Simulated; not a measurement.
# Direct or indirect: CdCl2 sheet (P-3m1)

```xyz
3
Lattice="3.9043 0.0000 0.0000 1.9521 3.3812 0.0000 0.0000 0.0000 17.8700" Properties=species:S:1:pos:R:3 pbc="T T T"
Cd    3.9043    2.2541    8.9350
Cl    0.0000    0.0000   10.3718
Cl    1.9521    1.1271    7.4982
```

Method: PBE, independent particles, without spin-orbit coupling, line width 0.05 eV (Gaussian). The band structure gives a fundamental gap of 3.90 eV. The spectrum of vertical transitions near the edge:

| E (eV) | absorbance (%), E ∥ xy |
| --- | --- |
| 3.42 | 0.00 |
| 3.54 | 0.00 |
| 3.66 | 0.00 |
| 3.78 | 0.00 |
| 3.90 | 0.01 |
| 4.02 | 0.09 |
| 4.14 | 0.17 |
| 4.26 | 0.25 |
| 4.38 | 1.00 |
| 4.50 | 3.08 |
| 4.62 | 3.10 |
| 4.74 | 3.13 |
| 4.86 | 3.20 |
| 4.98 | 3.35 |
| 5.10 | 3.49 |
| 5.22 | 3.24 |
| 5.34 | 2.81 |
| 5.46 | 3.12 |
| 5.58 | 3.43 |

(1) Is the gap direct or indirect, and about where do vertical transitions set in?

Results:

(1) Direct: the band path has its least direct gap at the fundamental one, 3.90 eV, and the curves rise from there. Lines are broadened by 0.05 eV, which spreads the edge. Along the first axis the transitions at the gap are weak, so the curve there climbs slowly.

Cells made by substitution are models, which may or may not match a known phase.

Run times and hardware (PBE, CdCl2, 3 atoms, cutoff 420 eV), all on 4 threads of Intel Xeon Platinum 8375C at 2.90GHz (Ice Lake), shared host:

| run | k-mesh | dense mesh | wall time |
| --- | --- | --- | --- |
| cell relaxation | 9×9×1 | – | 8.3 s |
| SCF and bands | 8×8×1 | – | 2.1 s |
| SCF and optical response | 8×8×1 | 15×15×1 | 17 s |

[Logs are printed without paths, hosts, clocks, repeated set-up lines and the standing remarks that a program may print on its own settings, such as how far it seeks lower states.]
